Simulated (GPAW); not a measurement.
Two runs on AgCl (Chlorargyrite).

The database entry behind the starting cell differs from later determinations by our own check (an axis about 1.4 % short against later determinations), so it need not match the best structure at ambient conditions.

It takes space group Fm-3m (No. 225, cubic). Conventional cell: a = 5.470 Å, b = 5.470 Å, c = 5.470 Å, α = 90.00°, β = 90.00°, γ = 90.00°. Ag has 6 Cl at 2.74 Å nearest. Nearest to Cl lie 6 Ag at 2.74 Å. Farther neighbours and most contacts between anions are not listed.

```xyz
2
Lattice="0.0000 2.7350 2.7350 2.7350 0.0000 2.7350 2.7350 2.7350 0.0000" Properties=species:S:1:pos:R:3 pbc="T T T"
Ag    0.0000    0.0000    0.0000
Cl    2.7350    2.7350    2.7350
```

The cell and positions come from the Crystallography Open Database and are kept as given unless a step says otherwise.

The first (GPAW, G0W0 on LDA, PAW, 6×6×6 mesh, 215 bands, screening to 175 eV, Godby-Needs plasmon pole) moved the gap on the mesh from 0.60 eV to 1.82 eV.

Q: What gap does the second give (GPAW, G0W0 with rALDA vertex on LDA, PAW, 6×6×6 mesh, 99 bands, screening to 105 eV, Godby-Needs plasmon pole)?

2.03 eV, that is +0.21 eV from the first. 

These stock PAW sets were not made for GW.

In the G0W0 with rALDA vertex run levels were corrected at 2 k points alone, so a gap called «on the mesh» is the least over those, and an edge elsewhere would be missed.

Wall times in the study that this comes from, which may hold more runs than are used here (GPAW, LDA, AgCl, 2 atoms, k-mesh 6×6×6, cutoff 450 eV), all on 4 MPI ranks of Intel Xeon 6975P-C (Granite Rapids), shared host:

| run | bands | screening cutoff | frequencies | wall time |
| --- | --- | --- | --- | --- |
| states at fixed density | 225 | – | – | 8.4 s |
| GW | 215 | 175 eV | plasmon pole | 16 min |
| GW | 99 | 105 eV | plasmon pole | 2.3 min |

Each time is that of one step. Some steps read the files of earlier runs, which need not all be listed here.

[Paths, hosts, dates, memory and timing lines, banners, echoed tables and standing remarks are left out of the program output.]

[Logs are printed without paths, hosts, clocks, repeated set-up lines and the standing remarks that a program may print on its own settings, such as how far it seeks lower states.]

[Runs of the session that timed out or met a known fault of the program may be left out.]

[Hosts, paths, dates, database ids (printed as entryN), source tags and the programs' standing remarks are cut or masked in the printed files.]
